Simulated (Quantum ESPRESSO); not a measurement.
**InAs (F-43m): the LO frequency by hand**

Wanted: the LO mode of InAs (F-43m) from the TO mode and the field response.

Program: Quantum ESPRESSO 7.5. Level of theory: DFT LDA, scalar-relativistic, plane waves, PseudoDojo norm-conserving pseudopotentials. Results are calculated unless marked as measured.

The database entry behind the starting cell differs from later determinations by our own check (about 0.4 % short), so it need not match the best structure at ambient conditions.

### Step 1. The relaxed structure

Symmetry: F-43m, No. 216, cubic system. Conventional cell: a = 6.023 Å, b = 6.023 Å, c = 6.023 Å, α = 90.00°, β = 90.00°, γ = 90.00°. Nearest to In lie 4 As at 2.61 Å. As has 4 In at 2.61 Å nearest. Farther neighbours are not listed.

Coordinates:

```
In As
1.0
    -3.01129    0.00000    3.01129
     0.00000    3.01129    3.01129
    -3.01129    3.01129    0.00000
In As
1 1
Direct
  0.00000 0.00000 0.00000
  0.25000 0.25000 0.25000
```

This is the cell after its relaxation at this level of theory, not the database cell from which that began.

### Step 2. What the response run gave

A linear-response run on the relaxed cell, with the response to an electric field; only its zone-centre results are used. Cutoff 88 Ry, k mesh 8×8×8 with shifts.

The log of the run:

```text
[banners, grids, parts of the stress and lines that vanish by symmetry left out]
Program PHONON v.7.5
     Reading xml data from directory:

[...]
Exchange-correlation= PW
                           (   1   4   0   0   0   0   0)
[...]
(   3 q-points):
[...]
kinetic-energy cut-off    =      88.0000  Ry
     charge density cut-off    =     352.0000  Ry
     convergence threshold     =      1.0E-18
[...]
Exchange-correlation= PW
                           (   1   4   0   0   0   0   0)
[...]
q = (   0.0000000   0.0000000   0.0000000 )
     25 Sym.Ops. (with q -> -q+G )
     G cutoff = 1154.9003  (  40857 G-vectors)     FFT grid: ( 50, 50, 50)
     number of k points=    60
[...]
Mode symmetry, T_d (-43m)  point group:
[...]
Dielectric constant
[...]
End of electric fields calculation
          Dielectric constant in cartesian axis
          (      17.555501698      -0.000000000      -0.000000000 )
          (      -0.000000000      17.555501698       0.000000000 )
          (      -0.000000000      -0.000000000      17.555501698 )
          Effective charges (d Force / dE) in cartesian axis without acoustic sum rule applied (asr)
           atom    1  In    Mean Z*:        2.52442
      Ex  (        2.52442       -0.00000        0.00000 )
      Ey  (       -0.00000        2.52442        0.00000 )
      Ez  (        0.00000        0.00000        2.52442 )
           atom    2  As    Mean Z*:       -2.53335
      Ex  (       -2.53335        0.00000        0.00000 )
      Ey  (        0.00000       -2.53335        0.00000 )
      Ez  (       -0.00000       -0.00000       -2.53335 )
          Effective charges Sum: Mean:       -0.00893
[...]
Effective charges (d Force / dE) in cartesian axis with asr applied:
           atom    1  In    Mean Z*:        2.52889
[...]
atom    2  As    Mean Z*:       -2.52889
[...]
Representation #   1 modes #   1   2   3
[...]
End of self-consistent calculation
     Convergence has been achieved
     Representation #   2 modes #   4   5   6
[...]
End of self-consistent calculation
     Convergence has been achieved
[...]
Dielectric constant in cartesian axis
          (      17.555501698      -0.000000000      -0.000000000 )
          (      -0.000000000      17.555501698       0.000000000 )
          (      -0.000000000      -0.000000000      17.555501698 )
          Effective charges (d Force / dE) in cartesian axis without acoustic sum rule applied (asr)
           atom    1  In    Mean Z*:        2.52442
[...]
q = (    0.000000000   0.000000000   0.000000000 )
[...]
freq (    1) =      -0.033461 [THz] =      -1.116145 [cm-1]
     freq (    2) =      -0.033461 [THz] =      -1.116145 [cm-1]
     freq (    3) =      -0.033461 [THz] =      -1.116145 [cm-1]
     freq (    4) =       6.467983 [THz] =     215.748677 [cm-1]
     freq (    5) =       6.467983 [THz] =     215.748677 [cm-1]
     freq (    6) =       6.467983 [THz] =     215.748677 [cm-1]
[...]
Mode symmetry, T_d (-43m)  point group:
     freq (   1-   3) =         -1.1  [cm-1]   --> T_2  G_15 P_4   I+R
     freq (   4-   6) =        215.7  [cm-1]   --> T_2  G_15 P_4   I+R
[...]
Mode symmetry, C_3v (3m)   point group:
[...]
Representation #   1 mode #   1
[...]
End of self-consistent calculation
     Convergence has been achieved
     Representation #   2 mode #   2
[...]
End of self-consistent calculation
     Convergence has been achieved
     Representation #   3 modes #   3   4
[...]
Convergence has been achieved
     Representation #   4 modes #   5   6
[...]
Convergence has been achieved
[...]
q = (    0.500000000  -0.500000000   0.500000000 )
[...]
freq (    1) =       1.251222 [THz] =      41.736276 [cm-1]
     freq (    2) =       1.251222 [THz] =      41.736276 [cm-1]
     freq (    3) =       4.531172 [THz] =     151.143642 [cm-1]
     freq (    4) =       6.172786 [THz] =     205.901968 [cm-1]
     freq (    5) =       6.464673 [THz] =     215.638294 [cm-1]
     freq (    6) =       6.464673 [THz] =     215.638294 [cm-1]
[...]
Mode symmetry, C_3v (3m)   point group:
     freq (   1-   2) =         41.7  [cm-1]   --> E    L_3
     freq (   3-   3) =        151.1  [cm-1]   --> A_1  L_1
     freq (   4-   4) =        205.9  [cm-1]   --> A_1  L_1
     freq (   5-   6) =        215.6  [cm-1]   --> E    L_3
[...]
Mode symmetry, D_2d (-42m) point group:
[...]
Representation #   1 mode #   1
[...]
Convergence has been achieved
     Representation #   2 mode #   2
[...]
Convergence has been achieved
     Representation #   3 modes #   3   4
[...]
End of self-consistent calculation
     Convergence has been achieved
     Representation #   4 modes #   5   6
[...]
End of self-consistent calculation
     Convergence has been achieved
[...]
q = (    0.000000000  -1.000000000   0.000000000 )
[...]
freq (    1) =       1.506838 [THz] =      50.262689 [cm-1]
     freq (    2) =       1.506838 [THz] =      50.262689 [cm-1]
     freq (    3) =       5.049290 [THz] =     168.426196 [cm-1]
     freq (    4) =       5.922220 [THz] =     197.543981 [cm-1]
     freq (    5) =       6.477608 [THz] =     216.069756 [cm-1]
     freq (    6) =       6.477608 [THz] =     216.069756 [cm-1]
[...]
Mode symmetry, D_2d (-42m) point group:
     freq (   1-   2) =         50.3  [cm-1]   --> E    X_5  W_3
     freq (   3-   3) =        168.4  [cm-1]   --> B_2  X_3  W_2
     freq (   4-   4) =        197.5  [cm-1]   --> A_1  X_1  W_1
     freq (   5-   6) =        216.1  [cm-1]   --> E    X_5  W_3

   JOB DONE.
```

| quantity | value |
| --- | --- |
| cell volume Ω (Å³) | 54.612 |
| mass of In (u) | 114.818 |
| mass of As (u) | 74.922 |
| Born charge of In, raw (e) | 2.524 |
| Born charge of As, raw (e) | -2.533 |
| ε∞ | 17.555 |
| ω(TO) after the sum rule (cm⁻¹) | 215.8 |

### Step 3. The calculation

The charges must sum to zero over the cell; taking off their mean, -0.004 e, leaves Z* = 2.529 e on In. In the polar mode In moves against As, so the reduced mass is μ = 114.82 × 74.92 / 189.74 = 45.338 u.

A longitudinal wave builds up a field that adds to the restoring force: ω(LO)² = ω(TO)² + 4π Z*² / (μ Ω ε∞), in Hartree atomic units. With μ = 82645 electron masses and Ω = 368.54 bohr³ the second term is 1.5030e-07 Ha², or 7240 cm⁻² (1 Ha = 219474.6 cm⁻¹).

So ω(LO) = √(46548 + 7240) = 231.9 cm⁻¹, and by the Lyddane-Sachs-Teller relation ε₀ = ε∞ (ω(LO)/ω(TO))² = 20.29.

### Step 4. Check against the program

The analysis program adds the same non-analytic term to the full matrix, here for q along (1 0 0).

The log of the run:

```text
[banner, memory and clock lines left out]
Program DYNMAT v.7.5

     Reading Dynamical Matrix from file x.dyn1
     ...Force constants read
     ...epsilon and Z* read

     Polarizability (A^3 units)
     multiply by 0.153410 for Clausius-Mossotti correction
        71.947921   -0.000000   -0.000000
        -0.000000   71.947921   -0.000000
        -0.000000    0.000000   71.947921

     IR activities are in (D/A)^2/amu units

# mode   [cm-1]    [THz]      IR
    1     -0.00   -0.0000    0.0000
    2     -0.00   -0.0000    0.0000
    3      0.00    0.0000    0.0000
    4    215.75    6.4681    3.2544
    5    215.75    6.4681    3.2544
    6    231.92    6.9529    3.2544
```

ε₀ comes from the program's run without a direction of q.

| quantity | by hand | program |
| --- | --- | --- |
| ω(LO) (cm⁻¹) | 231.9 | 231.9 |
| ε₀ | 20.29 | 20.29 |

### Step 5. Outcome

| Quantity | Value |
| --- | --- |
| TO mode | 215.8 cm⁻¹ |
| LO mode | 231.9 cm⁻¹ |
| static dielectric constant | 20.29 |

What this shows: The LO mode of InAs (F-43m) lies at 232 cm⁻¹, 16 cm⁻¹ above the TO mode; the formula meets the program within 0.1 cm⁻¹, as it must for a cubic crystal with one polar mode. ω(LO)² − ω(TO)² goes with Z*²/ε∞: an error of 5 % in ε∞ would move the LO mode by 0.7 cm⁻¹, and semilocal functionals tend to overestimate ε∞. These are harmonic values at zero temperature, at the volume of this functional, for the structure held cubic; stability elsewhere in the zone is no part of this calculation.

Measured cost of this study's runs, whether or not they are used above (LDA, InAs, 2 atoms, k-mesh 8×8×8, cutoff 88 Ry), on shared hosts:

| program | run | q-mesh | hardware | runs | wall time |
| --- | --- | --- | --- | --- | --- |
| Quantum ESPRESSO's pw.x | SCF | – | 4 MPI ranks of Intel Xeon Platinum 8375C at 2.90GHz (Ice Lake) | 1 | 27 s |
| Quantum ESPRESSO's ph.x | phonons by linear response | 2×2×2 | 4 MPI ranks of Intel Xeon Platinum 8375C at 2.90GHz (Ice Lake) | 1 | 58 min |
| Quantum ESPRESSO's dynmat.x | zone-centre modes, IR and Raman | – | 1 thread of Intel Xeon Platinum 8375C at 2.90GHz (Ice Lake) | 2 | 0.57 to 0.6 s each |

Each time is that of one step. Some steps read the files of earlier runs, which need not all be listed here.

[Host names and launcher messages were left out of these logs when they were recorded.]

[Logs are printed without paths, hosts, clocks, repeated set-up lines and the standing remarks that a program may print on its own settings, such as how far it seeks lower states.]

[Hosts, paths, dates, database ids (printed as entryN), source tags and the programs' standing remarks are cut or masked in the printed files.]
